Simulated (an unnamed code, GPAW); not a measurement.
# Ga2TeS (model structure): second-harmonic generation and kin

How strongly does Ga2TeS (model structure) double the frequency of light? The structure is a model built here, which may or may not match a known phase. The cell is first relaxed with the unnamed code.

Method: DFT, RPBE, plane-wave PAW (GPAW data sets), scalar-relativistic, independent-particle second-harmonic generation, in GPAW 26.7.0.

### Step 1. Set-up

The cell holds 4 atoms: 1 Te, 2 Ga and 1 S. Its edges and angles: a = 3.856 Å, b = 3.856 Å, c = 33.552 Å, α = 90.0°, β = 90.0°, γ = 120.0°. All Se replaced by Te in a single layer of Ga2SeS. Vacuum lies along c. The height across the vacuum is the one that the program set for its solve, not the one typed.

### Step 2. Relaxation

The structure was built or cut out here, so it is relaxed before any spectrum is computed.

This step: DFT, RPBE, plane-wave PAW, default files, scalar-relativistic, relaxation (unnamed code).

input.yaml reads:

```yaml
crystal:
  lattice:
    - [3.8559378695, -2.9e-09, 0.0]
    - [-1.9279689323, 3.3393401519, 0.0]
    - [0.0, 0.0, 20.71316188]
  atoms:
    - { symbol: Te, position: [0.0, 0.0, 0.38229798] }
    - { symbol: Ga, position: [0.6666666667, 0.3333333333, 0.56615765] }
    - { symbol: Ga, position: [0.6666666667, 0.3333333333, 0.4426425] }
    - { symbol: S, position: [0.0, 0.0, 0.61770202] }
  periodic: [true, true, false]
kpoints:
  mp_grid: { grid: [7, 7, 1] }
scf:
  occupations: { method: fermi_dirac, width: 0.05 }
hamiltonian:
  xc: rpbe
output:
  forces: true
  stress: true
relax:
  f_tol: 0.02
  max_steps: 50
  cell: {}
```

On the command line:

```sh
dft run input.yaml --threads 1 --pin off --max-ram 4096MiB --backend cpu --events-out ev --progress --plain --runs-dir out
```

Numbers of over 12 decimals in the logs are rounded to 6 here.

Output:

```text
[...]
cell:  # Å, volume = 453.4373 Å³
    - [3.950341, -2.934638741690093e-9, 0]
    - [-1.975171, 3.421096, 0]
    - [0, 0, 33.551924]
  atoms:
    - { symbol: Te, position: [-2.775557561589026e-17, 3.046722663392976e-19, 0.235064] }
    - { symbol: Ga, position: [0.666667, 0.333333, 0.350396] }
    - { symbol: Ga, position: [0.666667, 0.333333, 0.275924] }
    - { symbol: S, position: [-2.77555756163456e-17, 8.354922211169718e-19, 0.378742] }
[key lines of the parts left out:]
SCF converged after 10 iterations
Free energy (F): -15473.494423 eV
Fermi energy:    -4.762938 eV
P = ½ c Tr σ = 0.0299 N/m
```

Elapsed: 48 s, on 1 thread of Arm Neoverse V2, shared host; peak memory 0.55 GiB.

With the open boundary the program solves in a cell lengthened to 33.6 Å along the normal; volumes below are of that cell.

Relaxation path:

```csv
step,energy less that of the first step (eV),largest force component (eV/Å),volume (Å³)
1,0.0000,1.6682,432.02
2,-0.1129,0.9329,447.33
3,-0.1720,0.1193,452.22
4,-0.1735,0.0204,452.64
5,-0.1736,0.0041,453.44
6*,-0.1746,0.0041,453.44
```

Relaxation steps marked * repeat the geometry before them on a plane-wave basis chosen anew for their cell, so energy and pressure can jump there.

Forces are held to the 6 operations that the run works with; a distortion that breaks them can't arise in this run.

```csv
cell as run,before,after,change
a (Å),3.856,3.950,+2.4 %
b (Å),3.856,3.950,+2.4 %
```

The atoms that moved most (Å, along periodic axes as changes of fractional coordinates times the final cell, across vacuum about the mean position):

```csv
atom,dx,dy,dz,length
Ga3,0.000,0.000,0.089,0.089
S4,0.000,0.000,-0.087,0.087
Te1,0.000,0.000,-0.032,0.032
Ga2,0.000,0.000,0.030,0.030
```

Final coordinates:

```xyz
4
Lattice="3.9503 0.0000 0.0000 -1.9752 3.4211 0.0000 0.0000 0.0000 33.5519" Properties=species:S:1:pos:R:3
Te    0.0000    0.0000    7.8869
Ga    1.9752    1.1404   11.7564
Ga    1.9752    1.1404    9.2578
S     0.0000    0.0000   12.7075
```

The relaxation ends with a largest force component of 0.0041 eV/Å.

### Step 3. Ground state

First the ground state: is it a metal or has it a gap?

This step: DFT, RPBE, plane-wave PAW (GPAW data sets), scalar-relativistic, ground state (GPAW 26.7.0).

The cell differs from the one that the last finished run ended in (c 33.552 → 20.713 Å).

gs.py reads:

```python
from ase import Atoms
from ase.dft.bandgap import bandgap
from gpaw import GPAW, PW, FermiDirac

atoms = Atoms(['Te', 'Ga', 'Ga', 'S'],
              cell=[[3.950341068028, -0.000000002893, 0.000000000000],
                    [-1.975170531508, 3.421095719972, 0.000000000000],
                    [0.000000000000, 0.000000000000, 20.713161880000]],
              scaled_positions=[[1.000000000000, 0.000000000000, 0.383633074200],
                                [0.666666666667, 0.333333333333, 0.570450923400],
                                [0.666666666667, 0.333333333333, 0.449819985700],
                                [1.000000000000, 0.000000000000, 0.616366925800]],
              pbc=[True, True, False])
atoms.calc = GPAW(mode=PW(400), xc='RPBE', kpts={'size': (7, 7, 1), 'gamma': True},
                  occupations=FermiDirac(0.05), maxiter=150, txt='gs.txt')
print('energy (eV)', atoms.get_potential_energy())
print('Fermi level (eV)', atoms.calc.get_fermi_level())
print('valence electrons', atoms.calc.get_number_of_electrons())
print('gap (eV)', bandgap(atoms.calc, output=None)[0])
print('direct gap (eV)', bandgap(atoms.calc, direct=True, output=None)[0])
atoms.calc.write('gs.gpw')
```

On the command line:

```sh
OMP_NUM_THREADS=1 python gs.py
```

Output:

```text
__  _  _
 | _ |_)|_||  |
 |__||  | ||/\| - 26.7.0

Versions:
  Python: 3.12.14
  ASE:    3.29.0
  Numpy:  2.5.5
  Scipy:  1.18.1
  Libxc:  7.0.0

Input parameters:
  mode=PW(ecut=400.0),
  kpts=MonkhorstPack(size=(7, 7, 1), gamma=True),
  maxiter=150,
  occupations=Occupations(name='fermi-dirac', width=0.05, fixmagmom=False),
  xc=XC(name='RPBE')

Diagonalizing LCAO Hamiltonian
Converting LCAO to pw mode

            S
[...]
|          2 |        -7.658 |     2.000 |
[...]
|         13 |         2.824 |     0.000 |
|         14 |         3.441 |     0.000 |

Gap: 1.003 eV
Transition (v -> c):
  (s=0, k=0, n=8, [0.00, 0.00, 0.00]) -> (s=0, k=0, n=9, [0.00, 0.00, 0.00])
No difference between direct/indirect transitions
vacuum-level: 3.559  # V

--- standard output ---
energy (eV) -13.704844
Fermi level (eV) -1.209943
valence electrons 18.0
gap (eV) 1.003440
direct gap (eV) 1.003440
[key lines of the parts left out:]
Converged in 12 steps
Free energy:     -13.704845
dipole moment: (-12.022200, -27.122449, -0.074994)  # |e|*Ang
```

This step gave:

| Item | Value |
| --- | --- |
| energy | -13.70 eV |
| Fermi energy | -1.210 eV |
| gap on the k-mesh | 1.003 eV |
| direct gap on the mesh | 1.003 eV |
| electrons | 18 |

There is a gap, 1.00 eV on this mesh (points off the mesh can give less).

### Step 4. Momentum matrix elements

First the matrix elements, on the mesh without point-group folding.

This step: DFT, RPBE, plane-wave PAW (GPAW data sets), scalar-relativistic, bands at fixed density, momentum matrix elements (GPAW 26.7.0).

nlo.py reads:

```python
from ase.dft.bandgap import bandgap
from gpaw import GPAW, FermiDirac
from gpaw.nlopt.matrixel import make_nlodata

calc = GPAW('gs.gpw').fixed_density(kpts={'size': (18, 18, 1), 'gamma': True}, nbands=31, convergence={'bands': 25},
                                    occupations=FermiDirac(0.001), symmetry={'point_group': False, 'time_reversal': True}, txt='nlo.txt')
print('gap (eV)', bandgap(calc, output=None)[0])
print('direct gap (eV)', bandgap(calc, direct=True, output=None)[0])
print('top band over the Fermi level (eV)', min(calc.get_eigenvalues(kpt=k)[24] for k in range(len(calc.get_ibz_k_points()))) - calc.get_fermi_level())
calc.write('nlo.gpw', mode='all')
make_nlodata('nlo.gpw', ni=0, nf=25).write('mml.npz')
```

On the command line:

```sh
OMP_NUM_THREADS=1 python nlo.py
```

Output:

```text
Diagonalizing LCAO Hamiltonian
Converting LCAO to pw mode
convergence criteria:
- Maximum integral of absolute [eigenst]ate change: 4e-08 eV^2 / valence electron
maximum number of iterations: 150

SCF iterations
|iter     |      energy | eigst |  dens |
|iter:   1||             | +2.26 |       |
|iter:   2||             | +1.14 |       |
|iter:   3||             | +0.40 |       |
[...]
|iter:  10||             | -6.76 |       |
|iter:  11||             | -7.36 |       |
|iter:  12||             | -7.86c|       |
SCF steps: 12
  __  _  _
 | _ |_)|_||  |
[...]
Versions:
  Python: 3.12.14
  ASE:    3.29.0
  Numpy:  2.5.5
  Scipy:  1.18.1
  Libxc:  7.0.0

Input parameters:
  mode=PW(ecut=400.0),
  convergence={'bands': 25},
  gpts=array([20, 20, 96]),
  kpts=MonkhorstPack(size=(18, 18, 1), gamma=True),
  maxiter=150,
  nbands=31,
  occupations=Occupations(name='fermi-dirac', width=0.001, fixmagmom=False),
  parallel={},
  symmetry=Symmetry(point_group=False),
  xc=XC(name='RPBE')

--- standard output ---
gap (eV) 1.003440
direct gap (eV) 1.003440
top band over the Fermi level (eV) 8.939207
Calculating momentum matrix elements for spin channel 0.
```

### Step 5. Second-harmonic generation

χ(2) couples two photons to one and vanishes in a crystal with a centre of inversion.

This step: DFT, RPBE, plane-wave PAW (GPAW data sets), scalar-relativistic, independent-particle second-harmonic generation (GPAW 26.7.0).

shg.py reads:

```python
import numpy as np
from gpaw.mpi import world
from gpaw.nlopt.basic import NLOData
from gpaw.nlopt.shg import get_shg

nlodata = NLOData.load('mml.npz', comm=world)
w = np.linspace(0.05, 6, 121)
for pol in ['xxy', 'xxz', 'zxx', 'zzz']:
    x = get_shg(nlodata, freqs=w, eta=0.05, pol=pol, eshift=0, gauge='lg', out_name=f'shg_{pol}.npy')
    np.savetxt(f'shg_{pol}.txt', np.c_[w, x[1].real * 1e12, x[1].imag * 1e12], fmt='%.5g', header='eV, Re and Im chi(2) in pm/V')
```

On the command line:

```sh
OMP_NUM_THREADS=1 python shg.py
```

Output:

```text

--- standard output ---
Calculating SHG spectrum (in 1 cores).
Calculation in the lg gauge for element xxy.

Calculating SHG spectrum (in 1 cores).
Calculation in the lg gauge for element xxz.

Calculating SHG spectrum (in 1 cores).
Calculation in the lg gauge for element zxx.

Calculating SHG spectrum (in 1 cores).
Calculation in the lg gauge for element zzz.
```

Read-outs, printed or worked out from the files:

| Quantity | Value |
| --- | --- |
| largest chi(2) component at low energy | 118.0 nm pm/V |
| largest chi(2) at a resonance | 1153 nm pm/V |

Sum at mesh points, not converged in k. |χ(2)(−2ω;ω,ω)| against pump photon energy; values in nm pm/V:

```csv
pump photon energy (eV),xxy,xxz,zxx,zzz
0.25,132,53.5,129,67.1
0.50,211,188,204,89.7
0.75,83.9,56.2,695,139
1.00,56.5,135,144,196
1.25,203,141,82.0,367
1.50,366,219,30.4,444
1.75,875,382,247,380
2.00,400,380,197,339
2.25,538,352,310,280
2.50,544,291,74.8,908
2.75,421,394,259,874
3.00,171,176,317,171
3.25,290,391,222,107
3.50,200,220,147,587
3.75,215,169,145,201
4.00,139,146,79.4,238
4.25,120,120,268,213
4.50,241,125,230,188
4.75,123,92.8,86.3,74.9
5.00,113,23.9,63.3,56.7
5.25,34.2,27.2,42.8,23.2
5.50,43.8,34.5,67.8,9.61
5.75,23.0,30.0,14.5,13.2
6.00,24.3,32.8,16.3,45.0
```

### Step 6. Shift current

The shift current is the intrinsic part of the bulk photovoltaic effect.

This step: DFT, RPBE, plane-wave PAW (GPAW data sets), scalar-relativistic, independent-particle shift current (GPAW 26.7.0).

shift.py reads:

```python
import numpy as np
from gpaw.mpi import world
from gpaw.nlopt.basic import NLOData
from gpaw.nlopt.shift import get_shift

nlodata = NLOData.load('mml.npz', comm=world)
w = np.linspace(0.0, 8, 121)
for pol in ['xxy', 'xxz', 'zxx', 'zzz']:
    x = get_shift(nlodata, freqs=w, eta=0.1, pol=pol, eshift=0, Etol=0.01, out_name=f'shift_{pol}.npy')
    np.savetxt(f'shift_{pol}.txt', np.c_[w, x[1].real * 1e6], fmt='%.5g', header='eV, sigma in uA/V^2')
```

On the command line:

```sh
OMP_NUM_THREADS=1 python shift.py
```

Output:

```text

--- standard output ---
Calculating shift current (in 1 cores).
Calculation for element xxy.

Calculating shift current (in 1 cores).
Calculation for element xxz.

Calculating shift current (in 1 cores).
Calculation for element zxx.

Calculating shift current (in 1 cores).
Calculation for element zzz.
```

Numbers from this step:

| Item | Value |
| --- | --- |
| largest shift conductivity in size | 56.51 nm uA/V² |

Sum at mesh points, not converged in k. Shift-current conductivity against photon energy; values in nm uA/V²:

```csv
photon energy (eV),xxy,xxz,zxx,zzz
0.0,0,0,0,0
0.5,0.199,0.207,0.213,0.124
1.0,2.19,1.75,3.53,0.398
1.5,2.06,9.01,1.75,3.02
2.0,-0.677,4.24,1.44,6.21
2.5,0.495,2.88,3.69,15.9
3.0,5.46,7.14,10.9,15.3
3.5,53.1,28.3,25.8,5.07
4.0,26.6,27.0,4.48,1.05
4.5,33.0,-1.73,-12.0,-0.249
5.0,40.0,-11.6,-10.3,-2.33
5.5,35.7,9.30,-2.55,2.01
6.0,9.56,-6.51,-1.67,1.57
6.5,4.53,1.46,-7.08,-4.85
7.0,-1.40,0.973,-9.30,-6.75
7.5,4.79,3.38,-11.4,-3.34
8.0,2.70,-2.49,-8.14,1.44
```

### Step 7. Broadening in the shift current, 0.2 eV

The broadening is typed; it stands in for lifetimes and for the finite mesh, and it sets peak heights.

shift.py reads:

```python
import numpy as np
from gpaw.mpi import world
from gpaw.nlopt.basic import NLOData
from gpaw.nlopt.shift import get_shift

nlodata = NLOData.load('mml.npz', comm=world)
w = np.linspace(0.0, 8, 121)
for pol in ['xxy', 'xxz']:
    x = get_shift(nlodata, freqs=w, eta=0.2, pol=pol, eshift=0, Etol=0.01, out_name=f'shift_{pol}.npy')
    np.savetxt(f'shift_{pol}.txt', np.c_[w, x[1].real * 1e6], fmt='%.5g', header='eV, sigma in uA/V^2')
```

On the command line:

```sh
OMP_NUM_THREADS=1 python shift.py
```

Output:

```text

--- standard output ---
Calculating shift current (in 1 cores).
Calculation for element xxy.

Calculating shift current (in 1 cores).
Calculation for element xxz.
```

Read-outs, printed or worked out from the files:

| Property | Result |
| --- | --- |
| largest shift conductivity in size | 41.83 nm uA/V² |

Sum at mesh points, not converged in k. The shift-current conductivity by photon energy; values in nm uA/V²:

```csv
photon energy (eV),xxy,xxz
0.0,0,0
0.5,0.380,0.397
1.0,1.89,1.73
1.5,2.22,7.08
2.0,0.430,5.10
2.5,2.45,3.30
3.0,9.25,7.44
3.5,40.1,23.4
4.0,29.3,23.5
4.5,33.2,1.43
5.0,37.4,-6.16
5.5,30.4,5.05
6.0,12.0,-2.50
6.5,5.11,1.55
7.0,0.553,2.21
7.5,4.46,2.35
8.0,3.19,-1.77
```

### Step 8. Outcome

| Property | Result |
| --- | --- |
| largest chi(2) component at low energy (second-harmonic generation, xxy) | 118 nm pm/V |
| largest shift conductivity in size (shift current) | 56.5 nm uA/V² |
| largest shift conductivity in size (broadening in the shift current, 0.2 eV) | 41.8 nm uA/V² |

**Reading.** The largest component at low energy is 118 nm pm/V; the highest resonance of the components run reaches 1153 nm pm/V on the program's fine grid, a height that hangs on mesh and broadening. Heights and fine structure depend on the k-mesh and the broadening typed. These are independent-particle sums without local fields or excitons, and a gap that is too small makes χ(2) too large. The scripts print values over the cell's volume; the tables give them times the cell height, 2.07 nm. Far below the gap xxz and zxx should agree (Kleinman symmetry); they don't here, so these values are doubtful. Spin-orbit coupling is left out although heavy atoms are present.

[Machine, clock and banner lines and Python warnings are left out of the logs.]

[Logs are printed without paths, hosts, clocks, repeated set-up lines and the standing remarks that a program may print on its own settings, such as how far it seeks lower states.]

[Hosts, paths, dates, database ids (printed as entryN), source tags and the programs' standing remarks are cut or masked in the printed files.]
